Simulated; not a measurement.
# CdCl2 (model structure): second-harmonic generation and kin

How strongly does CdCl2 (model structure) double the frequency of light? The structure is a model built here, which may or may not match a known phase.

Program: an electronic-structure code. Level of theory: DFT, PBE, plane-wave PAW, default files, scalar-relativistic, independent-particle optical response without local fields. Results are calculated unless marked as measured.

This is a report of a sequence of runs, with most program output left out.

### Step 1. Set-up

The cell holds 3 atoms: 1 Cd and 2 Cl. Its edges and angles: a = 3.925 Å, b = 3.925 Å, c = 29.459 Å, α = 90.0°, β = 90.0°, γ = 90.0°. All Zn replaced by Cd in a single layer of ZnCl2. Vacuum lies along c. The height across the vacuum is the one that the program set for its solve, not the one typed.

### Step 2. Relaxation

The structure was built or cut out here, so it is relaxed before any spectrum is computed.

This step: DFT, PBE, plane-wave PAW, default files, scalar-relativistic, relaxation.

input.yaml

```yaml
crystal:
  lattice:
    - [3.92472393, 0.0, 0.0]
    - [0.0, 3.92472393, 0.0]
    - [0.0, 0.0, 18.6675]
  atoms:
    - { symbol: Cd, position: [0.0, 0.0, 0.5] }
    - { symbol: Cl, position: [0.5, 0.0, 0.57578716] }
    - { symbol: Cl, position: [0.0, 0.5, 0.42421284] }
  periodic: [true, true, false]
kpoints:
  mp_grid: { grid: [7, 7, 1] }
scf:
  occupations: { method: fermi_dirac, width: 0.05 }
hamiltonian:
  xc: pbe
  pseudopotentials: { kind: paw }
output:
  forces: true
  stress: true
relax:
  f_tol: 0.02
  max_steps: 50
  cell: {}
```

Started as:

```
> dft run input.yaml --threads 4 --pin off --max-ram 8192MiB --backend cpu --events-out ev --progress --plain --runs-dir out
```

Elapsed: 20 s, on 4 threads of AMD EPYC 7R43, shared host; peak memory 0.73 GiB.

With the open boundary the program solves in a cell lengthened to 29.5 Å along the normal; volumes below are of that cell.

The steps of the relaxation:

| step | energy less that of the first step (eV) | largest force component (eV/Å) | volume (Å³) |
| --- | --- | --- | --- |
| 1 | 0.0000 | 0.8314 | 453.77 |
| 2 | -0.1132 | 0.0461 | 462.76 |
| 3 | -0.1183 | 0.0110 | 468.80 |
| 4 | -0.1241 | 0.0499 | 483.59 |
| 5 | -0.1248 | 0.0261 | 488.43 |
| 6 | -0.1250 | 0.0009 | 489.12 |
| 7* | -0.1258 | 0.0009 | 489.12 |

Relaxation steps marked * repeat the geometry before them on a plane-wave basis chosen anew for their cell, so energy and pressure can jump there.

The run keeps the 8 symmetry operations that it works with, so distortions that break them were not tested.

```
cell as run  before  after  change
      a (Å)   3.925  4.075  +3.8 %
      b (Å)   3.925  4.075  +3.8 %
```

The atoms that moved most (Å, along periodic axes as changes of fractional coordinates times the final cell, across vacuum about the mean position):

```csv
atom,dx,dy,dz,length
Cl3,0.000,0.000,-0.049,0.049
Cl2,0.000,0.000,0.049,0.049
```

Final coordinates:

```cif
data_structure
_symmetry_space_group_name_H-M 'P 1'
_symmetry_Int_Tables_number 1
_cell_length_a 4.0747
_cell_length_b 4.0747
_cell_length_c 29.4590
_cell_angle_alpha 90.000
_cell_angle_beta 90.000
_cell_angle_gamma 90.000
_cell_volume 489.12
loop_
_atom_site_label
_atom_site_type_symbol
_atom_site_fract_x
_atom_site_fract_y
_atom_site_fract_z
_atom_site_occupancy
Cd1 Cd 0.00000 0.00000 0.31684 1
Cl2 Cl 0.50000 0.00000 0.36652 1
Cl3 Cl 0.00000 0.50000 0.26716 1
```

The relaxation ends with a largest force component of 8.6e-4 eV/Å.

### Step 3. Ground state and bands

The self-consistent density comes first; it also tells whether there is a gap, which decides the occupations and the need for a Drude term.

This step: DFT, PBE, plane-wave PAW, default files, scalar-relativistic, ground state.

input.yaml

```yaml
crystal:
  lattice:
    - [4.0747388429, 0.0, 0.0]
    - [0.0, 4.0747388429, 0.0]
    - [0.0, 0.0, 17.93]
  atoms:
    - { symbol: Cd, position: [0.0, 0.0, 0.5] }
    - { symbol: Cl, position: [0.5, 0.0, 0.5816279707] }
    - { symbol: Cl, position: [0.0, 0.5, 0.4183720293] }
kpoints:
  mp_grid: { grid: [7, 7, 1] }
  band_path:
    path: [[0.5, 0.5, 0.0], [0.0, 0.0, 0.0], [0.0, 0.5, 0.0], [0.5, 0.5, 0.0]]
    npoints: 20
scf:
  occupations: { method: fermi_dirac, width: 0.05 }
  n_extra_bands: 7
hamiltonian:
  xc: pbe
  pseudopotentials: { kind: paw }
output:
  forces: true
  stress: true
  populations: true
  write_bands: true
```

The job ended after 5.5 s (4 threads; peak memory 0.7 GiB; 21 s of CPU time).

This step gave:

```
free energy                  : -10416.6240 eV
Fermi energy                 : -3.113 eV
gap by band count            : 3.646 eV
electrons                    : 34
symmetry operations          : 8
gap on the k-mesh            : 3.646 eV
gap on the path              : 3.646 eV
least direct gap on the path : 3.646 eV
```

There is a gap, 3.65 eV on the path.

### Step 4. Spectrum

The spectrum is a sum over vertical transitions between filled and empty bands at the fixed density, so many empty bands are needed.

This step: DFT, PBE, plane-wave PAW, default files, scalar-relativistic, independent-particle optical response without local fields.

input.yaml, the sections that differ from step 3:

```yaml
kpoints:
  mp_grid: { grid: [7, 7, 1] }
scf:
  occupations: { method: fixed }
output:
  optics:
    e_range: [0, 10]
    de: 0.05
    sigma: 0.05
    nscf_kmesh: { grid: [12, 12, 1] }
    bands: { spectra_wanted_up_to: 10 }
# crystal, hamiltonian: as in step 3
```

Wall time 32 s (4 threads); peak memory 0.92 GiB.

This step gave:

* static polarisability along x: 1.040 Å
* onset (0.5 % absorbance, or the direct gap if higher): 3.646 eV
* strongest absorbance peak: 8.120 eV
* peak absorbance: 12.52 %
* least direct gap on the mesh: 3.646 eV
* bands summed: 37
* spectra valid up to: 13.93 eV
* program's estimate of the k-sum error in Im epsilon: 0.18 %
* electrons in the f-sum: 11.88

The absorbance of the free sheet, E ∥ x or y has structure finer than the step of the table below, so its rows give means over 0.25 eV, whole bins alone (the curve runs from 0 to 10 eV). Peaks (eV: height): 5.400: 7.55, 6.950: 5.17, 8.100: 12.3, 8.650: 9.48.

Table of absorbance of the free sheet, E ∥ x or y by photon energy; means over each step:

```
photon energy (eV)  absorbance of the free sheet, E ∥ x or y (%)
              3.25                                             0
              3.50                                        0.0663
              3.75                                          1.31
              4.00                                          1.42
              4.25                                          1.39
              4.50                                          1.55
              4.75                                          2.37
              5.00                                          2.64
              5.25                                          4.81
              5.50                                          5.29
              5.75                                          3.16
              6.00                                          2.62
              6.25                                          2.79
              6.50                                          2.56
              6.75                                          2.62
              7.00                                          3.92
              7.25                                          2.99
              7.50                                          4.04
              7.75                                          6.90
              8.00                                          9.61
              8.25                                          9.31
              8.50                                          6.22
              8.75                                          8.41
              9.00                                          7.65
              9.25                                          4.73
              9.50                                          6.91
              9.75                                          7.83
```

### Step 5. Second-order susceptibility

Perturbation theory gives the static χ(2) as a third derivative of the energy, with local fields and without empty bands; it vanishes with a centre of inversion.

This step: DFT, PBE, plane-wave PAW, default files, scalar-relativistic, static second-order response by perturbation theory.

input.yaml, the sections that differ from step 4:

```yaml
crystal:
  lattice:
    - [4.0747388429, 0.0, 0.0]
    - [0.0, 4.0747388429, 0.0]
    - [0.0, 0.0, 17.93]
  atoms:
    - { symbol: Cd, position: [0.0, 0.0, 0.5] }
    - { symbol: Cl, position: [0.5, 0.0, 0.5816279707] }
    - { symbol: Cl, position: [0.0, 0.5, 0.4183720293] }
  periodic: [true, true, false]
dielectric:
  raman: true
# kpoints, scf, hamiltonian: as in step 4
# output: removed
```

It took 5 min on 4 threads; peak memory 1.9 GiB; 18 min of CPU time.

This step gave:

```
largest chi(2) component at low energy : 1.230 nm pm/V
```

Static second-order susceptibility; symmetry ties some of these components together, cell value times cell height. Chi2, by row:

```csv
component,χ(2) (nm·pm/V)
xxz,1.23
yyz,-1.23
```

### Step 6. What came out

```
gap on the path                                                      : 3.65 eV
least direct gap on the path                                         : 3.65 eV
static polarisability along x                                        : 1.04 Å
onset (0.5 % absorbance, or the direct gap if higher)                : 3.65 eV
strongest absorbance peak                                            : 8.12 eV
peak absorbance                                                      : 12.5 %
largest chi(2) component at low energy (second-order susceptibility) : 1.23 nm pm/V
```

**Reading.** The largest component at low energy is 1.23 nm pm/V. In the base spectrum excitons and phonon-assisted transitions are missing, and so are local fields; PBE gaps are as a rule too small, which pulls the onset down and the polarisability up. In the base run ε includes the program's bounded estimate of what the bands above those summed add. In the base run the cell is 17.9 Å high, and the in-plane polarisability is (ε − 1) times that height over 4π; a run in another cell uses its own height.

[Logs are printed without paths, hosts, clocks, repeated set-up lines and the standing remarks that a program may print on its own settings, such as how far it seeks lower states.]

[Hosts, paths, dates, database ids (printed as entryN), source tags and the programs' standing remarks are cut or masked in the printed files.]
